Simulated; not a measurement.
# Quasiparticle gap of CBrF3 (P2_1/c), part 3 of 3

Aim: the quasiparticle gap of CBrF3 (P2_1/c), starting from PBE.

PBE, then G0W0 on it, plane waves, PAW. Known limits of the many-body steps: finite bands, screening cutoff and k mesh; no spin-orbit coupling in G0W0; screening cutoff under 40 eV in some runs.

So far. Step 3 (Bands along the symmetry lines): Over mesh and path the gap is 4.897 eV, from k = (-0.500, 0.350, 0.000) to k = Γ. The least direct gap found is 4.954 eV, at k = (0.000, 0.000, 0.150). On the 4×4×4 mesh alone the same run gives 4.906 eV, so that mesh misses an edge of PBE: 4.906 − 4.897 = +0.009 eV. Step 4 (G0W0 on the 2×2×2 mesh): Over all 8 irreducible mesh points the G0W0 gap is 9.031 eV, from k = (-0.500, -0.500, 0.000) to k = Γ. The PBE gap of this run on the mesh is 4.916 eV.

In doubt: masses and optical values from hybrid runs of this build are listed as unsure (in some of the runs), which bears on the screening that GW takes from such a start.

## 5. Spin-orbit coupling

This run has two-component orbitals with spin-orbit coupling.

This step: DFT, PBE with spin-orbit coupling, plane waves, PAW; PAW set soft_1.

The input, input.yaml:

```yaml
crystal:
  lattice:
    - [7.9616, 0.0, 0.0]
    - [0.0, 5.8533, 0.0]
    - [-3.0148630402, 0.0, 7.5675568613]
  atoms:
    - { symbol: C, position: [0.8019228836, 0.1087765861, 0.6875466131] }
    - { symbol: C, position: [0.1980771164, 0.6087765861, 0.8124533869] }
    - { symbol: C, position: [0.1980771164, 0.8912234139, 0.3124533869] }
    - { symbol: C, position: [0.8019228836, 0.3912234139, 0.1875466131] }
    - { symbol: Br, position: [0.6476672577, 0.8868198133, 0.741661624] }
    - { symbol: Br, position: [0.3523327423, 0.3868198133, 0.758338376] }
    - { symbol: Br, position: [0.3523327423, 0.1131801867, 0.258338376] }
    - { symbol: Br, position: [0.6476672577, 0.6131801867, 0.241661624] }
    - { symbol: F, position: [0.9620068759, 0.121725103, 0.8217929354] }
    - { symbol: F, position: [0.0379931241, 0.621725103, 0.6782070646] }
    - { symbol: F, position: [0.0379931241, 0.878274897, 0.1782070646] }
    - { symbol: F, position: [0.9620068759, 0.378274897, 0.3217929354] }
    - { symbol: F, position: [0.7241975736, 0.3156138772, 0.6613413935] }
    - { symbol: F, position: [0.2758024264, 0.8156138772, 0.8386586065] }
    - { symbol: F, position: [0.2758024264, 0.6843861228, 0.3386586065] }
    - { symbol: F, position: [0.7241975736, 0.1843861228, 0.1613413935] }
    - { symbol: F, position: [0.8298667462, 0.0478050269, 0.5413839642] }
    - { symbol: F, position: [0.1701332538, 0.5478050269, 0.9586160358] }
    - { symbol: F, position: [0.1701332538, 0.9521949731, 0.4586160358] }
    - { symbol: F, position: [0.8298667462, 0.4521949731, 0.0413839642] }
kpoints:
  mp_grid: { grid: [4, 4, 4] }
  band_path:
    path:
      - [0.0, 0.0, 0.0]
      - [0.0, 0.5, 0.0]
      - [0.0, 0.5, 0.5]
      - [0.0, 0.0, 0.5]
      - [-0.5, 0.0, 0.5]
      - [-0.5, 0.5, 0.5]
      - [-0.5, 0.5, 0.0]
      - [-0.5, 0.0, 0.0]
      - [-0.5, 0.35, 0.0]
      - [0.0, 0.0, 0.15]
    npoints: 1
hamiltonian:
  xc: pbe
  pseudopotentials: { kind: paw_fr, paw: { folder: soft_1 } }
scf:
  occupations: { method: fixed }
  n_extra_bands: 20
magnetization:
  noncollinear: true
  spin_orbit: true
output:
  eigenvalues: true
  forces: true
  stress: true
  write_density: true
  write_potential: true
  elf: true
  volumetric_format: npy
```

Run with:

```
$ dft run input.yaml --threads 2 --pin off --max-ram 92160MiB --backend cuda --events-out ev --progress --plain --runs-dir out --devices 1 --max-vram 13GiB
```

Numbers of over 12 decimals in the logs are rounded to 6 here.

Log:

```text
[...]
GPUs: using 1 of 1 available (devices: 1).
[...]
non-collinear run that drives no moment, with spin-orbit: no starting moment large enough to seed its density (crystal.atoms[].spin), no starting occupations that ask for one, no magnetisation constraint and no magnetic field, so the semilocal B_xc is pinned to zero
[...]
GPU FFT provider: cuFFT
GPU libraries: cuBLAS 13.8.2, cuFFT 12.4.0, cuSOLVER 12.3.4
Crystal: 20 atoms, lattice volume = 352.661 Å³
Basis set: ecut = 420 eV, 6897 PW (Γ), exchange–correlation on 108×80×120 points (8 copies of the dense FFT grid, shifted against one another)
Bands: 148, of which v1, the nominal top of the filled ones, is band 128 counted from 1 (127 counted from 0)
Symmetry: 4 space group operations + 4 with time reversal
[...]
k-points: 30 of 64
Projection manifold: j_resolved (fully-relativistic pseudo-atomic orbitals)
[...]
GPU buffer pool allocated for 129600 grid points (all kernels)
[...]
SCF iter   1: F=—  HF=-21836.034296 eV  |F-HF|=—  |Δ(HF+E_count)|=         —  Δρ=6.68e-2  dr2=1.40e1  dr2_m=0.00e0 (ungated)  ethr=3.10e-3  |M|=0.00e0 ∫|m|=0.00e0 μB  |m|>n=0.0e0 m-floor=0.0e0 τ_xc=0.0e0  β_m=0.30  ⟨swp⟩=5.0  Hψ=9788  notcnv=0  defer=420
[...]
spin=Noncollinear: Resta preconditioning applied to the charge; magnetization (m_x, m_y, m_z) channels mix plain (no charge-response kernel on spin).
[...]
site 18: m = (+0.0000, +0.0000, +0.0000) μB, |m| = 0.0000 μB  (R = 0.55 Å)
  site 19: m = (+0.0000, +0.0000, +0.0000) μB, |m| = 0.0000 μB  (R = 0.55 Å)
Free energy (F): -21831.563559 eV
[...]
Internal energy: -21831.563559 eV  (E = F + TS)
E sigma→0 (E₀):  -21831.563559 eV
Fermi energy:    0.108704 eV
[...]
--- Forces (eV/Å), atoms counted from 1 ---
  atom   1  C      0.00934780     0.00455428    -0.00161254
  atom   2  C     -0.00934780     0.00455428     0.00161254
  atom   3  C     -0.00934780    -0.00455428     0.00161254
  atom   4  C      0.00934780    -0.00455428    -0.00161254
  atom   5  Br    -0.01079017    -0.00954498     0.00320855
  atom   6  Br     0.01079017    -0.00954498    -0.00320855
  atom   7  Br     0.01079017     0.00954498    -0.00320855
  atom   8  Br    -0.01079017     0.00954498     0.00320855
[...]
atom  17  F      0.00129402    -0.00054840    -0.00308774
  atom  18  F     -0.00129402    -0.00054840     0.00308774
  atom  19  F     -0.00129402     0.00054840     0.00308774
  atom  20  F      0.00129402     0.00054840    -0.00308774
  max |Σ_I F_I| component: 3.04e-18 eV/Å
--- Stress (GPa, compression-positive) ---
        1.472023      -0.000000       0.025617
       -0.000000       1.424935       0.000000
        0.025616       0.000000       1.432599
  P = ⅓ Tr σ = 1.4432 GPa (14.432 kbar)
--- Band table (eV; the first three rows and the last of 30) ---
  k-point 0: bands = [... 124 lower, 0.0409, 0.0409, 0.0891, 0.0891, 4.9637, 4.9637, 5.2412, 5.2412, ... 16 higher]
  k-point 1: bands = [... 124 lower, 0.0316, 0.0316, 0.0918, 0.0918, 4.9916, 4.9916, 5.1855, 5.1855, ... 16 higher]
  k-point 2: bands = [... 124 lower, 0.0638, 0.0638, 0.0638, 0.0638, 5.0750, 5.0750, 5.0750, 5.0750, ... 16 higher]
  k-point 29: bands = [... 124 lower, -0.0114, -0.0114, 0.0226, 0.0226, 5.2532, 5.2532, 5.2591, 5.2591, ... 16 higher]
[key lines of the parts left out:]
SCF converged after 10 iterations
Magnetization: |M| = 0.0000 μB,  M = (+0.0000, +0.0000, +0.0000) μB
```

The job ended after 20 s (1 × NVIDIA H100 80GB HBM3 (shared by 6 runs) with 2 threads of AMD EPYC 7R13 (Zen 3), shared host; peak memory 2.3 GiB).

Numbers from this step:

- pressure: 1.443 GPa
- gap: 4.849 eV
- valence top at: k = (-0.500, 0.350, 0.000)
- conduction bottom at: Γ
- least direct gap: 4.875 eV

Over mesh and listed points the gap is 4.849 eV, from k = (-0.500, 0.350, 0.000) to k = Γ. The least direct gap found is 4.875 eV, at k = Γ. On the 4×4×4 mesh alone the same run gives 4.855 eV, so that mesh misses an edge of PBE+SOC: 4.855 − 4.849 = +0.006 eV. PBE+SOC against PBE: 4.849 − 4.897 = −0.048 eV, with the same mesh, set of files (read in its fully relativistic form for the spin-orbit run) and cutoff, and both edges at the same k points. The spin-orbit run sees mesh and listed points alone, so its gap is an upper bound: the coupling can move an edge off these points, and the change over the zone, its sign included where it is small, is not known.

## 6. Side by side

Each gap is the least one over the points named; times are wall times on shared hosts, not benchmarks. A G0W0 time includes the run's own self-consistent start. Runs with listed points see these and the mesh alone, so an edge that moves elsewhere is missed. Rows marked * are further runs, not shown as steps, whose inputs differ from the G0W0 step on the same start in the columns given; solver thresholds can differ too.

```csv
level,mesh,"files, cutoff","bands summed, screening",points,gap (eV),valence top,conduction bottom,least direct gap (eV),time
PBE,4×4×4,"soft_1 PAW, 420 eV",-,mesh and path,4.897,"(-0.500, 0.350, 0.000)",Γ,4.954,18 s
PBE+SOC,4×4×4,"soft_1 PAW, 420 eV",-,mesh and listed points,4.849,"(-0.500, 0.350, 0.000)",Γ,4.875,20 s
G0W0@PBE*,2×2×2,"soft_1 PAW, 420 eV","236, 36 eV",all 8 irreducible mesh points,9.127,"(-0.500, -0.500, 0.000)",Γ,9.197,14 s
G0W0@PBE*,2×2×2,"soft_1 PAW, 420 eV","553, 72 eV",all 8 irreducible mesh points,9.050,"(-0.500, -0.500, 0.000)",Γ,9.109,23 s
G0W0@PBE,2×2×2,"soft_1 PAW, 420 eV","1116, 120 eV",all 8 irreducible mesh points,9.031,"(-0.500, -0.500, 0.000)",Γ,9.084,82 s
G0W0@PBE*,2×2×2,"soft_1 PAW, 420 eV","1116, 120 eV, plasmon pole",all 8 irreducible mesh points,9.134,"(-0.500, -0.500, 0.000)",Γ,9.187,93 s
```

## 7. Summary of results

| Item | Value |
| --- | --- |
| PBE gap over mesh and path | 4.897 eV, from k = (-0.500, 0.350, 0.000) to k = Γ |
| G0W0@PBE gap over all 8 irreducible mesh points | 9.031 eV, from k = (-0.500, -0.500, 0.000) to k = Γ |
| PBE+SOC gap over mesh and listed points | 4.849 eV |
| estimated limit in bands and cutoff, on this mesh | 9.012 eV |
| GW settings | 2×2×2 mesh, 1052 empty bands, screening to 120 eV, PAW set soft_1 files |
| known limits | finite bands, screening cutoff and k mesh; no spin-orbit coupling in G0W0; screening cutoff under 40 eV in some runs |

In words: Over all 8 irreducible mesh points the G0W0 gap is 9.031 eV, from k = (-0.500, -0.500, 0.000) to k = Γ. The PBE gap of this run on the mesh is 4.916 eV. The two states that bound the G0W0 gap lie that far apart at the start, so the correction of the gap is 9.031 − 4.916 = +4.115 eV. The valence state moves by −2.133 − 0.046 = −2.179 eV and the conduction state by 6.898 − 4.962 = +1.936 eV, on the run's own scale; with 236 bands the edge states move by −1.669 and +2.542 eV, so the split between the edges depends on the bands and cutoff. Over mesh and path, PBE puts the valence top at k = (-0.500, 0.350, 0.000), where no G0W0 correction was computed. The G0W0 gap over the whole zone is therefore not known from this run; at its settings it can only be equal to or under the 9.031 eV found, and no correction is carried over from another point. For the start itself the gap is 4.897 eV over mesh and path and 4.916 eV on the mesh of the G0W0 run, in runs that differ in mesh (4×4×4 and 2×2×2). From 236 bands and 36 eV to 1116 bands and 120 eV the gap moves by 9.031 − 9.127 = −0.096 eV (rung by rung 9.127, 9.050, 9.031 eV); bands and screening cutoff rise together, so their parts are not told apart. A line in one over the bands through the two highest rungs gives 9.031 + (9.031 − 9.050) × 553 / (1116 − 553) = 9.012 eV, and through the pair below 9.050 + (9.050 − 9.127) × 236 / (553 − 236) = 8.993 eV. The two agree within 0.03 eV and the same two states bound the gap in each rung, so 9.012 eV is taken as an estimate of the limit on this mesh. With the plasmon pole model in place of the contour deformation model and all else as in the G0W0@PBE row with 1116 bands, the gap differs by 9.134 − 9.031 = +0.103 eV. G0W0 on other starts in this series, not shown as steps and not all at these settings: 9.650 eV on HSE06 (2×2×2, soft_1 PAW, 1116 bands, 120 eV) and 8.831 eV on LDA (2×2×2, soft_1 PAW, 1116 bands, 120 eV). PBE+SOC against PBE: 4.849 − 4.897 = −0.048 eV, with the same mesh, set of files (read in its fully relativistic form for the spin-orbit run) and cutoff, and both edges at the same k points. The spin-orbit run sees mesh and listed points alone, so its gap is an upper bound: the coupling can move an edge off these points, and the change over the zone, its sign included where it is small, is not known. What spin-orbit coupling does to the G0W0 levels was not computed, so no sum with the G0W0 gap is formed. The G0W0 runs are scalar-relativistic. No pair of G0W0 runs that differ in the mesh alone is shown (2×2×2 is a supercell whose nearest images lie 12 Å apart), so the error from the mesh is not known here. G0W0@PBE runs of this series with other atomic data on the same mesh, not shown as steps, give 9.042 eV (hard PAW, 1050 eV, 1644 bands, screening to 156 eV); where bands and cutoffs differ too, the part of the files is not isolated. A screening cutoff under 40 eV is crude: G0W0@PBE with 236 bands at 36 eV.

[Paths, hosts, dates, memory and timing lines, banners, echoed tables and standing remarks are left out of the program output.]

[Logs are printed without paths, hosts, clocks, repeated set-up lines and the standing remarks that a program may print on its own settings, such as how far it seeks lower states.]

[Runs of the session that timed out or met a known fault of the program may be left out.]

[Cells called generated may have been cut or substituted from an entry of the Crystallography Open Database or the Materials Project.]

[Hosts, paths, dates, database ids (printed as entryN), source tags and the programs' standing remarks are cut or masked in the printed files.]

[Where an RPA ε∞ is given, it is that of the G0W0 mesh and is not shown converged in it. Names of k-points follow the symmetry that the program found, which can be lower than the space group named. Band edges on a path are those of the sampled points; other points can move an edge, and change direct to indirect where valleys lie close.]

[Hybrid gaps are those of their k-mesh and are not shown converged in it.]
